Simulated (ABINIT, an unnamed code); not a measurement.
# Dysprosium (P6_3/mmc): electron-phonon coupling, part 2 of 6

Aim: phonons of metallic Dysprosium (P6_3/mmc) and how strongly they couple to the electrons.

ABINIT 10.8.3; DFT PBE, scalar-relativistic, plane waves, PseudoDojo norm-conserving, 4f in core pseudopotentials.

So far. Step 3 (Relaxation): The volume changes by +0.5 % in this run and stands +0.5 % from the first cell. Step 4 (Self-consistent run for the response): The cell stands at -1.7 GPa: the relaxation ran with a smoothed and higher cutoff and on another k mesh. The relaxed cell has a = 3.602, c = 5.638 Å (conventional setting).

### 5. Zone-centre response

At q = 0 one unit cell holds all displacements. The response is solved for single atoms along the cell's directions, and symmetry skips those that follow from others. The crystal is treated as a metal, which screens a static field, so no field response is asked.

dfpt_gamma.abi

```

# common to the responses
getwfk_filepath "gso_WFK"
kptopt 2
nqpt 1
qpt 0.0 0.0 0.0
asr 0
chneut 0

# displacements
rfphon 1
rfatpol 1 2
rfdir 1 1 1
tolvrs 1.0d-10
prtwf 0
prtpot 1

# basis, mesh and filling
ecut 19.0
ngkpt 12 12 6
nshiftk 1
shiftk 0.0 0.0 0.0
istwfk *1
occopt 7
tsmear 0.01
nband 18
nstep 100
diemac 1000000.0
prtebands 0
prtgsr 0

# cell and atoms
acell 6.807202737 6.807202737 10.65514636
rprim 
    1.0 0.0 0.0
    -0.5 0.8660254038 0.0
    0.0 0.0 1.0
ntypat 1
znucl 66
natom 2
typat 1 1
xred 
    1/3 2/3 0.25
    2/3 1/3 0.75
pp_dirpath "./pseudo"
pseudos "Dy.upf"
```

Command:

```
> OMP_NUM_THREADS=1 mpirun -n 16 abinit dfpt_gamma.abi > dfpt_gamma.log
```

Numbers of over 12 decimals in the logs are rounded to 6 here.

dfpt_gamma.abo, the main output file:

```text
[banners, grids, parts of the stress and lines that vanish by symmetry left out]
- input  file    -> dfpt_gamma.abi
- output file    -> dfpt_gamma.abo
- root for input  files -> dfpt_gammai
- root for output files -> dfpt_gammao

 Symmetries : space group P6_3/m m c (#194); Bravais hP (primitive hexag.)
================================================================================
 Values of the parameters that define the memory need of the present run (RF).
     intxc =       0      iscf =       7    lmnmax =       7     lnmax =       7
     mgfft =      45  mpssoang =       4    mqgrid =    3001     natom =       2
  nloc_mem =       1    nspden =       1   nspinor =       1    nsppol =       1
      nsym =      24    n1xccc =    2501    ntypat =       1    occopt =       7
   xclevel =       2
-    mband =          18        mffmem =           1         mkmem =          28
-   mkqmem =          28        mk1mem =          28           mpw =        1725
      nfft =       40500          nkpt =         436
- my_mband =          18
================================================================================
================================================================================

--------------------------------------------------------------------------------
------------- Echo of variables that govern the present computation ------------
--------------------------------------------------------------------------------
-
- outvars: echo of selected default values
-   iomode0 =  0 , fftalg0 =312 , wfoptalg0 =  0
-
- outvars: echo of global parameters not present in the input file
-  max_nthreads =    1
-
 -outvars: echo values of preprocessed input variables
 [... echo left out ...]
================================================================================

 chkinp: Checking input parameters for consistency.

[...]
== DATASET  1 ==================================================================
-   mpi_nproc: 16, omp_nthreads: 1 (-1 if OMP is not activated)

--- !DatasetInfo
iteration_state: {dtset: 1, }
dimensions: {natom: 2, nkpt: 436, mband: 18, nsppol: 1, nspinor: 1, nspden: 1, mpw: 1725, }
cutoff_energies: {ecut:  19.0, pawecutdg:  -1.0, }
electrons: {nelect:   2.20000000E+01, charge:   0.00000000E+00, occopt:   7.00000000E+00, tsmear:   1.00000000E-02, }
meta: {optdriver: 1, rfphon: 1, }
...

 mkfilename: getwfk from: gso_WFK

 Real(R)+Recip(G) space primitive vectors, cartesian coordinates (Bohr,Bohr^-1):
 R(1)=  6.8072027  0.0000000  0.0000000  G(1)=  0.1469032  0.0848146  0.0000000
 R(2)= -3.4036014  5.8952105  0.0000000  G(2)=  0.0000000  0.1696292  0.0000000
 R(3)=  0.0000000  0.0000000 10.6551464  G(3)=  0.0000000  0.0000000  0.0938514
 Unit cell volume ucvol=  4.2758988E+02 bohr^3
 Angles (23,13,12)=  9.00000000E+01  9.00000000E+01  1.20000000E+02 degrees
 setup1 : take into account q-point for computing boxcut.

 getcut: wavevector=  0.0000  0.0000  0.0000  ngfft=  30  30  45
         ecut(hartree)=     19.000   => boxcut(ratio)=   2.10451

--- Pseudopotential description ------------------------------------------------
- pspini: atom type   1  psp file is ./pseudo/Dy.upf

   1.24310717E+03                                ecore*ucvol(ha*bohr**3)
--------------------------------------------------------------------------------

 ==>  initialize data related to q vector <==

 The list of irreducible perturbations for this q vector is:
    1)    idir= 1    ipert=   1
    2)    idir= 3    ipert=   1

[...]
The perturbation idir=   2  ipert=   1 is
 symmetric of a previously calculated perturbation.
 So, its SCF calculation is not needed.

 The perturbation idir=   1  ipert=   2 is
 symmetric of a previously calculated perturbation.
 So, its SCF calculation is not needed.

 The perturbation idir=   2  ipert=   2 is
 symmetric of a previously calculated perturbation.
 So, its SCF calculation is not needed.

 The perturbation idir=   3  ipert=   2 is
 symmetric of a previously calculated perturbation.
 So, its SCF calculation is not needed.

--------------------------------------------------------------------------------
 Perturbation wavevector (in red.coord.)   0.000000  0.000000  0.000000
 Perturbation : displacement of atom   1   along direction   1
 Found     2 symmetries that leave the perturbation invariant.

[...]
dfpt_looppert : total number of electrons, from k and k+q
  fully or partially occupied states are    2.200000E+01 and    2.200000E+01.
 Initialisation of the first-order wave-functions :
  ireadwf=   0

--- !BeginCycle
iteration_state: {dtset: 1, }
solver: {iscf: 7, nstep: 100, nline: 4, wfoptalg: 0, }
tolerances: {tolvrs: 1.00E-10, }
...

     iter   2DEtotal(Ha)        deltaE(Ha) residm    vres2
-ETOT  1  0.901625     -9.858E+02 9.732E-01 5.586E+01
 ETOT  2  0.574326     -3.273E-01 2.670E-01 5.153E+00
 ETOT  3  0.570049     -4.278E-03 9.706E-03 1.590E-01
 ETOT  4  0.569937     -1.123E-04 1.858E-03 2.166E-03
 ETOT  5  0.569936     -6.554E-07 1.091E-03 3.403E-04
[...]
At SCF step    9       vres2   =  8.93E-11 < tolvrs=  1.00E-10 =>converged.
[...]
Mean square residual over all n,k,spin=   30.990E-09; max=  14.130E-05

 Thirteen components of 2nd-order total energy (hartree) are
 1,2,3: 0th-order hamiltonian combined with 1st-order wavefunctions
     kin0=   6.72205050E+02 eigvalue=   1.34648957E+02  local=  -4.03393995E+02
 4,5,6: 1st-order hamiltonian combined with 1st and 0th-order wfs
 loc psp =  -1.38570888E+03  Hartree=   3.34225290E+02     xc=  -8.77030930E+01
 note that "loc psp" includes a xc core correction that could be resolved
 7,8,9: eventually, occupation + non-local contributions
    edocc=   1.42464249E+02     enl0=   1.93644929E+02   enl1=  -5.86473903E+02
 1-9 gives the relaxation energy (to be shifted if some occ is /=2.0)
   erelax=  -9.86091391E+02
 10,11,12 Non-relaxation  contributions : frozen-wavefunctions and Ewald
 fr.local=   6.65306430E+02 fr.nonlo=   2.93153507E+02  Ewald=   9.14789294E+00
 13,14 Frozen wf xc core corrections (1) and (2)
 frxc 1  =  -1.41672473E+02  frxc 2 =   1.60725969E+02
 Resulting in :
 2DEtotal=    0.5699357312E+00 Ha. Also 2DEtotal=    0.155087413174E+02 eV
    (2DErelax=   -9.8609139083E+02 Ha. 2DEnonrelax=    9.8666132656E+02 Ha)
    (  non-var. 2DEtotal :    5.6993747065E-01 Ha)

[...]
Perturbation wavevector (in red.coord.)   0.000000  0.000000  0.000000
 Perturbation : displacement of atom   1   along direction   3
 Found     6 symmetries that leave the perturbation invariant.

--------------------------------------------------------------------------------

--------------------------------------------------------------------------------

 dfpt_looppert : total number of electrons, from k and k+q
  fully or partially occupied states are    2.200000E+01 and    2.200000E+01.
 Initialisation of the first-order wave-functions :
  ireadwf=   0

--- !BeginCycle
iteration_state: {dtset: 1, }
solver: {iscf: 7, nstep: 100, nline: 4, wfoptalg: 0, }
tolerances: {tolvrs: 1.00E-10, }
...

     iter   2DEtotal(Ha)        deltaE(Ha) residm    vres2
-ETOT  1   21.154752619643     -2.705E+03 2.080E+00 6.057E+04
[...]
ETOT 10   4.016699     -1.173E-10 1.649E-08 1.083E-10
 ETOT 11   4.016699     -3.502E-11 4.093E-09 9.866E-12

 At SCF step   11       vres2   =  9.87E-12 < tolvrs=  1.00E-10 =>converged.
[...]
Mean square residual over all n,k,spin=   93.618E-13; max=  40.934E-10

 Thirteen components of 2nd-order total energy (hartree) are
 1,2,3: 0th-order hamiltonian combined with 1st-order wavefunctions
     kin0=   1.66980505E+03 eigvalue=   3.28539122E+02  local=  -9.99790751E+02
 4,5,6: 1st-order hamiltonian combined with 1st and 0th-order wfs
 loc psp =  -4.02397578E+03  Hartree=   1.13656973E+03     xc=  -2.17619580E+02
 note that "loc psp" includes a xc core correction that could be resolved
 7,8,9: eventually, occupation + non-local contributions
    edocc=   3.35552909E+02     enl0=   4.68848726E+02   enl1=  -1.41983464E+03
 1-9 gives the relaxation energy (to be shifted if some occ is /=2.0)
   erelax=  -2.72190521E+03
 10,11,12 Non-relaxation  contributions : frozen-wavefunctions and Ewald
 fr.local=   1.60849260E+03 fr.nonlo=   7.11757869E+02  Ewald=   3.58899674E+02
 13,14 Frozen wf xc core corrections (1) and (2)
 frxc 1  =  -3.47293675E+02  frxc 2 =   3.94065444E+02
 Resulting in :
 2DEtotal=    0.4016698668E+01 Ha. Also 2DEtotal=    0.109299938884E+03 eV
    (2DErelax=   -2.7219052092E+03 Ha. 2DEnonrelax=    2.7259219078E+03 Ha)
    (  non-var. 2DEtotal :    4.0167000361E+00 Ha)

[...]
---- first-order wavefunction calculations are completed ----

 ==> Compute Derivative Database <==

 [... matrices left out ...]
  Phonon wavevector (reduced coordinates) :  0.00000  0.00000  0.00000
 Phonon energies in Hartree :
   2.705947E-06  2.705948E-06  5.105221E-06  2.881608E-04  2.881608E-04
   4.887197E-04
 Phonon frequencies in cm-1    :
-  5.938868E-01  5.938870E-01  1.120467E+00  6.324398E+01  6.324398E+01
-  1.072616E+02

== END DATASET(S) ==============================================================
================================================================================

 -outvars: echo values of variables after computation
            acell      6.8072027370E+00  6.8072027370E+00  1.0655146360E+01 Bohr
           etotal      4.0166986678E+00
            fcart      0.0000000000E+00  0.0000000000E+00  0.0000000000E+00
           strten      0.0000000000E+00  0.0000000000E+00  0.0000000000E+00
================================================================================
```

Read from the output:

- largest acoustic frequency at the zone centre before the sum rule: 1.12 cm⁻¹
- highest optical zone-centre mode (no LO-TO term): 107.3 cm⁻¹
- lowest optical zone-centre mode: 63.24 cm⁻¹

The acoustic modes at Γ come out as far as 1.1 cm⁻¹ from zero, where they should vanish, a small numerical error.

### 6. Linear response on the mesh

Linear response treats each wavevector of the 4×4×2 mesh in the unit cell; the first-order potentials are kept for the electron-phonon matrix elements.

dfpt_q.abi

```
ndtset 7

# wavevectors
qpt1 0.25 0.0 0.0
qpt2 0.5 0.0 0.0
qpt3 0.25 0.25 0.0
qpt4 0.0 0.0 0.5
qpt5 0.25 0.0 0.5
qpt6 0.5 0.0 0.5
qpt7 0.25 0.25 0.5

# displacements
getwfk_filepath "gso_WFK"
getwfq_filepath "gso_WFK"
kptopt 3
nqpt 1
rfphon 1
rfatpol 1 2
rfdir 1 1 1
tolvrs 1.0d-10
prtwf 0
prtpot 1

# basis, mesh and filling
ecut 19.0
ngkpt 12 12 6
nshiftk 1
shiftk 0.0 0.0 0.0
istwfk *1
occopt 7
tsmear 0.01
nband 18
nstep 100
diemac 1000000.0
prtebands 0
prtgsr 0

# cell and atoms
acell 6.807202737 6.807202737 10.65514636
rprim 
    1.0 0.0 0.0
    -0.5 0.8660254038 0.0
    0.0 0.0 1.0
ntypat 1
znucl 66
natom 2
typat 1 1
xred 
    1/3 2/3 0.25
    2/3 1/3 0.75
pp_dirpath "./pseudo"
pseudos "Dy.upf"
```

Command:

```
> OMP_NUM_THREADS=1 mpirun -n 16 abinit dfpt_q.abi > dfpt_q.log
```

dfpt_q.abo, the main output file:

```text
[banners, grids, parts of the stress and lines that vanish by symmetry left out]
- input  file    -> dfpt_q.abi
- output file    -> dfpt_q.abo
- root for input  files -> dfpt_qi
[...]
DATASET    1 : space group P6_3/m m c (#194); Bravais hP (primitive hexag.)
[...]
nfft =       40500          nkpt =         864
[...]
DATASET    2 : space group P6_3/m m c (#194); Bravais hP (primitive hexag.)
[...]
nfft =       40500          nkpt =         864
[...]
DATASET    3 : space group P6_3/m m c (#194); Bravais hP (primitive hexag.)
[...]
nfft =       40500          nkpt =         864
[...]
DATASET    4 : space group P6_3/m m c (#194); Bravais hP (primitive hexag.)
[...]
nfft =       40500          nkpt =         864
[...]
DATASET    5 : space group P6_3/m m c (#194); Bravais hP (primitive hexag.)
[...]
nfft =       40500          nkpt =         864
[...]
DATASET    6 : space group P6_3/m m c (#194); Bravais hP (primitive hexag.)
[...]
nfft =       40500          nkpt =         864
[...]
DATASET    7 : space group P6_3/m m c (#194); Bravais hP (primitive hexag.)
[...]
nfft =       40500          nkpt =         864
[...]
== DATASET  1 ==================================================================
[...]
cutoff_energies: {ecut:  19.0, pawecutdg:  -1.0, }
[...]
Perturbation : displacement of atom   1   along direction   1
[...]
-ETOT  1   37.986523106857     -1.094E+03 1.794E+00 5.921E+05
 ETOT  2   89.176720314935      5.119E+01 8.125E-01 1.448E+06
 ETOT  3   1.725575     -8.745E+01 2.274E-01 1.872E+03
 ETOT  4   1.581991     -1.436E-01 4.329E-02 1.428E+01
 ETOT  5   1.577717     -4.274E-03 1.280E-02 1.538E-01
[...]
At SCF step   14       vres2   =  4.70E-12 < tolvrs=  1.00E-10 =>converged.
[...]
Perturbation : displacement of atom   1   along direction   2
[...]
-ETOT  1   1.437448     -9.978E+02 9.057E-01 4.938E+01
[...]
At SCF step   13       vres2   =  9.45E-14 < tolvrs=  1.00E-10 =>converged.
[...]
Perturbation : displacement of atom   1   along direction   3
[...]
-ETOT  1   11.767815074008     -2.622E+03 2.093E+00 1.971E+04
[...]
At SCF step   13       vres2   =  4.08E-11 < tolvrs=  1.00E-10 =>converged.
[...]
Phonon wavevector (reduced coordinates) :  0.25000  0.00000  0.00000
 Phonon energies in Hartree :
[...]
Phonon frequencies in cm-1    :
-  4.117929E+01  4.229736E+01  6.858535E+01  7.777924E+01  8.647371E+01
-  1.074198E+02
[...]
== DATASET  2 ==================================================================
[...]
cutoff_energies: {ecut:  19.0, pawecutdg:  -1.0, }
[...]
Perturbation : displacement of atom   1   along direction   1
[...]
-ETOT  1   12.900155441030     -1.138E+03 2.021E+00 4.434E+04
[...]
At SCF step   12       vres2   =  1.74E-11 < tolvrs=  1.00E-10 =>converged.
[...]
Perturbation : displacement of atom   1   along direction   2
[...]
-ETOT  1   2.147420     -1.010E+03 1.022E+00 4.929E+01
[...]
Perturbation : displacement of atom   1   along direction   3
[...]
-ETOT  1   6.949725     -2.546E+03 2.018E+00 2.660E+03
[...]
Phonon wavevector (reduced coordinates) :  0.50000  0.00000  0.00000
 Phonon energies in Hartree :
[...]
Phonon frequencies in cm-1    :
-  5.453243E+01  6.331932E+01  8.858350E+01  9.885372E+01  9.974751E+01
-  1.004534E+02
[...]
== DATASET  3 ==================================================================
[...]
cutoff_energies: {ecut:  19.0, pawecutdg:  -1.0, }
[...]
Perturbation : displacement of atom   1   along direction   1
[...]
-ETOT  1   7.031484     -1.070E+03 1.857E+00 2.428E+04
[...]
Perturbation : displacement of atom   1   along direction   3
[...]
-ETOT  1   6.946117     -2.548E+03 3.589E+00 3.453E+03
[...]
Phonon wavevector (reduced coordinates) :  0.25000  0.25000  0.00000
 Phonon energies in Hartree :
[...]
Phonon frequencies in cm-1    :
-  6.512882E+01  6.961329E+01  7.540642E+01  9.448496E+01  9.459894E+01
-  9.874393E+01
[...]
== DATASET  4 ==================================================================
[...]
cutoff_energies: {ecut:  19.0, pawecutdg:  -1.0, }
[...]
Perturbation : displacement of atom   1   along direction   1
[...]
-ETOT  1  0.951603     -9.856E+02 1.037E+00 6.637E+01
[...]
Perturbation : displacement of atom   1   along direction   3
[...]
-ETOT  1   290.95928170646     -2.839E+03 2.125E+00 3.902E+06
[...]
Phonon wavevector (reduced coordinates) :  0.00000  0.00000  0.50000
 Phonon energies in Hartree :
[...]
Phonon frequencies in cm-1    :
-  4.630266E+01  4.630266E+01  4.630266E+01  4.630266E+01  8.147959E+01
-  8.147959E+01
[...]
== DATASET  5 ==================================================================
[...]
cutoff_energies: {ecut:  19.0, pawecutdg:  -1.0, }
[...]
Perturbation : displacement of atom   1   along direction   1
[...]
-ETOT  1   20.272169567224     -1.070E+03 1.114E+00 1.376E+05
[...]
Perturbation : displacement of atom   1   along direction   2
[...]
-ETOT  1   1.438390     -9.976E+02 1.051E+00 4.919E+01
[...]
Perturbation : displacement of atom   1   along direction   3
[...]
-ETOT  1   98.177281765060     -2.673E+03 2.127E+00 6.959E+05
[...]
Phonon wavevector (reduced coordinates) :  0.25000  0.00000  0.50000
 Phonon energies in Hartree :
[...]
Phonon frequencies in cm-1    :
-  6.223722E+01  6.223722E+01  6.283267E+01  6.283420E+01  9.363423E+01
-  9.363526E+01
[...]
== DATASET  6 ==================================================================
[...]
cutoff_energies: {ecut:  19.0, pawecutdg:  -1.0, }
[...]
Perturbation : displacement of atom   1   along direction   1
[...]
-ETOT  1   9.175796     -1.132E+03 1.945E+00 2.251E+04
[...]
Perturbation : displacement of atom   1   along direction   2
[...]
-ETOT  1   1.927012     -1.010E+03 1.062E+00 4.464E+01
[...]
Perturbation : displacement of atom   1   along direction   3
[...]
-ETOT  1   18.026567309580     -2.567E+03 2.326E+00 4.354E+04
[...]
Phonon wavevector (reduced coordinates) :  0.50000  0.00000  0.50000
 Phonon energies in Hartree :
[...]
Phonon frequencies in cm-1    :
-  6.599797E+01  6.599797E+01  7.493502E+01  7.493502E+01  1.003358E+02
-  1.003358E+02
[...]
== DATASET  7 ==================================================================
[...]
cutoff_energies: {ecut:  19.0, pawecutdg:  -1.0, }
[...]
Perturbation : displacement of atom   1   along direction   1
[...]
-ETOT  1   5.301930     -1.067E+03 1.116E+00 1.163E+04
[...]
At SCF step   11       vres2   =  2.86E-11 < tolvrs=  1.00E-10 =>converged.
[...]
Perturbation : displacement of atom   1   along direction   3
[...]
-ETOT  1   20.452581263116     -2.570E+03 1.028E+01 5.878E+04
[...]
ETOT 11   4.406609     -7.140E-11 1.158E+01 2.935E-10
 ETOT 12   4.406609      3.911E-11 9.913E+00 1.923E-12
 At SCF step   12       vres2   =  1.92E-12 < tolvrs=  1.00E-10 =>converged.
[...]
Phonon wavevector (reduced coordinates) :  0.25000  0.25000  0.50000
 Phonon energies in Hartree :
[...]
Phonon frequencies in cm-1    :
-  5.191422E+01  5.191422E+01  8.846129E+01  8.846129E+01  1.017411E+02
-  1.017411E+02
[...]
fcart7     0.0000000000E+00  0.0000000000E+00  0.0000000000E+00
       
================================================================================
```

Read from the output:

```yaml
lowest_mode_on_the_q_mesh_acoustic_ones_at_the_zone_centre_apart: 41.18 cm⁻¹
```

Frequencies (cm⁻¹) before the sum rule at the irreducible wavevectors but Γ, which is solved apart; negative means imaginary. Frequencies by wavevector:

```tsv
q (fractions)	star	mode 1	mode 2	mode 3	mode 4	mode 5	mode 6
0.25 0 0	6	41.18	42.3	68.59	77.78	86.47	107.4
0.5 0 0	3	54.53	63.32	88.58	98.85	99.75	100.5
0.25 0.25 0	6	65.13	69.61	75.41	94.48	94.6	98.74
0 0 0.5	1	46.3	46.3	46.3	46.3	81.48	81.48
0.25 0 0.5	6	62.24	62.24	62.83	62.83	93.63	93.64
0.5 0 0.5	3	66	66	74.94	74.94	100.3	100.3
0.25 0.25 0.5	6	51.91	51.91	88.46	88.46	101.7	101.7
```

(Part 2 of 6 ends here.)

[Host names and launcher messages were left out of these logs when they were recorded.]

[Logs are printed without paths, hosts, clocks, repeated set-up lines and the standing remarks that a program may print on its own settings, such as how far it seeks lower states.]

[Hosts, paths, dates, database ids (printed as entryN), source tags and the programs' standing remarks are cut or masked in the printed files.]
